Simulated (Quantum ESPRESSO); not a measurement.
# BaO (Fm-3m): phonons by level of theory, part 2 of 2

How much do the vibrations of BaO (Fm-3m) move from one level of theory to another?

Quantum ESPRESSO 7.5; DFT LDA, scalar-relativistic, plane waves, PseudoDojo norm-conserving pseudopotentials.

So far, mean static dielectric tensor (ions relaxed, fixed cell): step 6 (zone-centre analysis) 73.7; step 11 (PBE PseudoDojo norm-conserving, cell volume +7.8 %) 91.3.

The database entry behind the starting cell differs from later determinations by our own check (0.1 to 0.3 % short, probably kX units), so it need not match the best structure at ambient conditions.

### Step 15. Self-consistent run for the response, PBEsol, PseudoDojo NC

Contents of scf.in:

```
 &control
    calculation='scf',
    prefix='x',
    outdir='./tmp',
    pseudo_dir='./pseudo',
    tprnfor=.true.,
    tstress=.true.,
 /
 &system
    ibrav=0,
    nat=2,
    ntyp=2,
    ecutwfc=84.0,
    occupations='fixed',
    nbnd=10,
 /
 &electrons
    conv_thr=1.0d-12,
    mixing_beta=0.7,
    electron_maxstep=100,
 /
ATOMIC_SPECIES
 Ba    137.3270  Ba.upf
 O      15.9990  O.upf
CELL_PARAMETERS angstrom
     0.000000000    2.754168936    2.754168936
     2.754168936    0.000000000    2.754168936
     2.754168936    2.754168936    0.000000000
ATOMIC_POSITIONS crystal
 Ba     0.000000000   0.000000000   0.000000000
 O      0.500000000   0.500000000   0.500000000
K_POINTS automatic
 8 8 8 0 0 0
```

Command:

```console
> OMP_NUM_THREADS=1 mpirun -n 4 pw.x -nk 4 -in scf.in > scf.out
```

Wall time 9.9 s (4 MPI ranks of Intel Xeon at 2.70GHz, shared host); 38 s of CPU time.

This step gave:

```yaml
pressure: -0.015 GPa
```

### Step 16. Zone-centre response, PBEsol, PseudoDojo NC

It starts from a fresh copy of the ground state of step 15.

Contents of ph.in:

```
phonons
 &inputph
    prefix='x',
    outdir='./tmp',
    fildyn='g.dyn',
    tr2_ph=1.0d-18,
    epsil=.true.,
 /
0.000000000000 0.000000000000 0.000000000000
```

Command:

```console
> OMP_NUM_THREADS=1 mpirun -n 4 ph.x -nk 4 -in ph.in > ph.out
```

Run time: 2.2 min. Hardware: 4 MPI ranks.

This step gave:

| Property | Result |
| --- | --- |
| miss of the charge sum rule | 7.30e-4 e |
| largest acoustic frequency at the zone centre before the sum rule | -1.92 cm⁻¹ |
| highest optical zone-centre mode (no LO-TO term) | 89.71 cm⁻¹ |
| lowest optical zone-centre mode | 89.71 cm⁻¹ |
| mean high-frequency dielectric constant | 4.327 |
| largest Born charge in size (third of the trace) | 2.775 e |

Born charge (rows field, columns displacement), before the sum rule (e), principal values of the symmetric part by kind of site:

```
atom  atoms with these values    low  middle   high   mean
 Ba1                        1   2.77    2.77   2.77   2.77
  O2                        1  -2.78   -2.78  -2.78  -2.78
```

In full for Ba1:

```
2.77 0.00 0.00
0.00 2.77 0.00
0.00 0.00 2.77
```

The acoustic modes at Γ come out as far as 1.9 cm⁻¹ from zero, where they should vanish, a small numerical error; the Born charges miss their sum rule by 7.3e-4 e, which is good.

### Step 17. Modes with the sum rule, PBEsol, PseudoDojo NC

Contents of dynmat.in:

```
 &input
    fildyn='g.dyn',
    asr='simple',
    fileig='dynmat.eig',
    lperm=.true.,
 /
```

Command:

```console
> dynmat.x -in dynmat.in > dynmat.out
```

The job ended after 0.71 s (1 thread).

Read from the output:

| Quantity | Value |
| --- | --- |
| highest optical zone-centre mode (no LO-TO term) | 89.67 cm⁻¹ |
| lowest optical zone-centre mode | 89.67 cm⁻¹ |
| mean static dielectric constant | 83.03 |

Unit eigenvectors of the mass-weighted matrix after the sum rule; no LO-TO term. The modes at Γ (shares of kinetic energy by element, %):

```
mode  frequency (cm⁻¹)  symmetry  Ba %  O %
   1               0.0  acoustic    90   10
   2               0.0  acoustic    90   10
   3               0.0  acoustic    90   10
   4              89.7       T1u    10   90
   5              89.7       T1u    10   90
   6              89.7       T1u    10   90
```

With PBEsol and PseudoDojo NC the highest optical mode lies at 90 cm⁻¹, -8.3 % from the first level, in a cell 3.1 % larger.

### Step 18. Check by a frozen phonon, PBEsol, PseudoDojo NC

Contents of frozen.in:

```
 &control
    calculation='scf',
    prefix='x',
    outdir='./tmp',
    pseudo_dir='./pseudo',
    tprnfor=.true.,
 /
 &system
    ibrav=0,
    nat=2,
    ntyp=2,
    ecutwfc=84.0,
    occupations='fixed',
    nbnd=10,
 /
 &electrons
    conv_thr=1.0d-11,
    mixing_beta=0.7,
    electron_maxstep=100,
 /
ATOMIC_SPECIES
 Ba    137.3270  Ba.upf
 O      15.9990  O.upf
CELL_PARAMETERS angstrom
     0.000000000    2.754168936    2.754168936
     2.754168936    0.000000000    2.754168936
     2.754168936    2.754168936    0.000000000
ATOMIC_POSITIONS crystal
 Ba     0.000317225  -0.000317225  -0.000317225
 O      0.497276855   0.502723145   0.502723145
K_POINTS automatic
 8 8 8 0 0 0
```

Command:

```console
> OMP_NUM_THREADS=1 mpirun -n 4 pw.x -nk 4 -in frozen.in > frozen.out
```

Elapsed: 17 s, on 4 MPI ranks; 67 s of CPU time.

Numbers from this step:

```
frequency from the forces      : 90.2 cm⁻¹
frequency from linear response : 89.7 cm⁻¹
```

The forces give 90.2 cm⁻¹ against 89.7 cm⁻¹ from linear response after the sum rule.

### Step 19. Modes along a direction of q (0 0 1)

Contents of dynmat.in:

```
 &input
    fildyn='g.dyn',
    asr='simple',
    fileig='dynmat.eig',
    q(1)=0.0,
    q(2)=0.0,
    q(3)=1.0,
 /
```

Command:

```console
> dynmat.x -in dynmat.in > dynmat.out
```

Wall time 0.63 s (1 thread).

Numbers from this step:

* highest mode moved by the LO-TO term: 392.8 cm⁻¹

Zone-centre frequencies as printed; negative means imaginary. Modes:

| mode | frequency (cm⁻¹) |
| --- | --- |
| 1 | 0 |
| 2 | 0 |
| 3 | 0 |
| 4 | 89.67 |
| 5 | 89.67 |
| 6 | 392.8 |

The field moves one mode, from 90 to 393 cm⁻¹; the others stay.

### Step 20. The ladder

Simple sum rule. Levels:

```csv
functional,potentials,ecutwfc (Ry),k mesh,volume (Å³/atom),pressure (GPa),gap (eV),optical mode 1 (cm⁻¹),optical mode 2 (cm⁻¹),optical mode 3 (cm⁻¹),mean ε∞,CPU time (s)
LDA,PseudoDojo norm-conserving,84,8x8x8,20.26,-0.02,1.698,97.75,97.75,97.75,4.332,711.9
PBE,PseudoDojo norm-conserving,84,8x8x8,21.84,-0.01,2.1,82.03,82.03,82.03,4.216,729.2
PBEsol,PseudoDojo norm-conserving,84,8x8x8,20.89,-0.01,1.848,89.67,89.67,89.67,4.327,556.8
```

### Step 21. Summary of results

```yaml
space_group_after_relaxation: Fm-3m
volume_per_atom: 20.3 Å³
gap_on_the_k_mesh: 1.70 eV
highest_optical_zone_centre_mode_no_lo_to_term: 97.8 cm⁻¹
highest_mode_moved_by_the_lo_to_term: 403.2 cm⁻¹
mean_high_frequency_dielectric_constant: 4.33
largest_born_charge_in_size_third_of_the_trace: 2.80 e
mean_static_dielectric_constant: 73.7
imaginary_optical_modes_at_the_zone_centre_first_level_no_q_mesh_in_this_session: none
highest_listed_optical_mode_lda_with_pseudodojo_nc: 97.75 cm⁻¹
highest_listed_optical_mode_pbe_with_pseudodojo_nc: 82.03 cm⁻¹
highest_listed_optical_mode_pbesol_with_pseudodojo_nc: 89.67 cm⁻¹
```

In words: Counted from their means, the levels span 7.6 % in volume and 17.5 % in the highest listed mode. Levels with a larger cell give a softer mode. At the LDA level the optical modes of BaO (Fm-3m) at the zone centre (no LO-TO term) lie at 98 cm⁻¹. Along the directions run, the highest mode that the macroscopic field moves lies at 403 cm⁻¹. Lattice motion raises the mean dielectric constant from 4.332 to 73.73. The Born charge of O is -2.797 e against a formal charge of -2: displacements drive charge along the bonds, a mark of mixed ionic and covalent bonding and of large LO-TO splittings. The Lyddane-Sachs-Teller relation holds: (ωLO/ωTO)² is 17.02 and ε₀/ε∞ is 17.02. These are harmonic frequencies at zero temperature: anharmonic shifts and linewidths and thermal expansion are left out. Spin-orbit coupling is left out, which can matter for the heavy elements here. The published file for Ba has no f projectors, which tends to make oxide cells too large.

[Host names and launcher messages were left out of these logs when they were recorded.]

[Logs are printed without paths, hosts, clocks, repeated set-up lines and the standing remarks that a program may print on its own settings, such as how far it seeks lower states.]

[Hosts, paths, dates, database ids (printed as entryN), source tags and the programs' standing remarks are cut or masked in the printed files.]
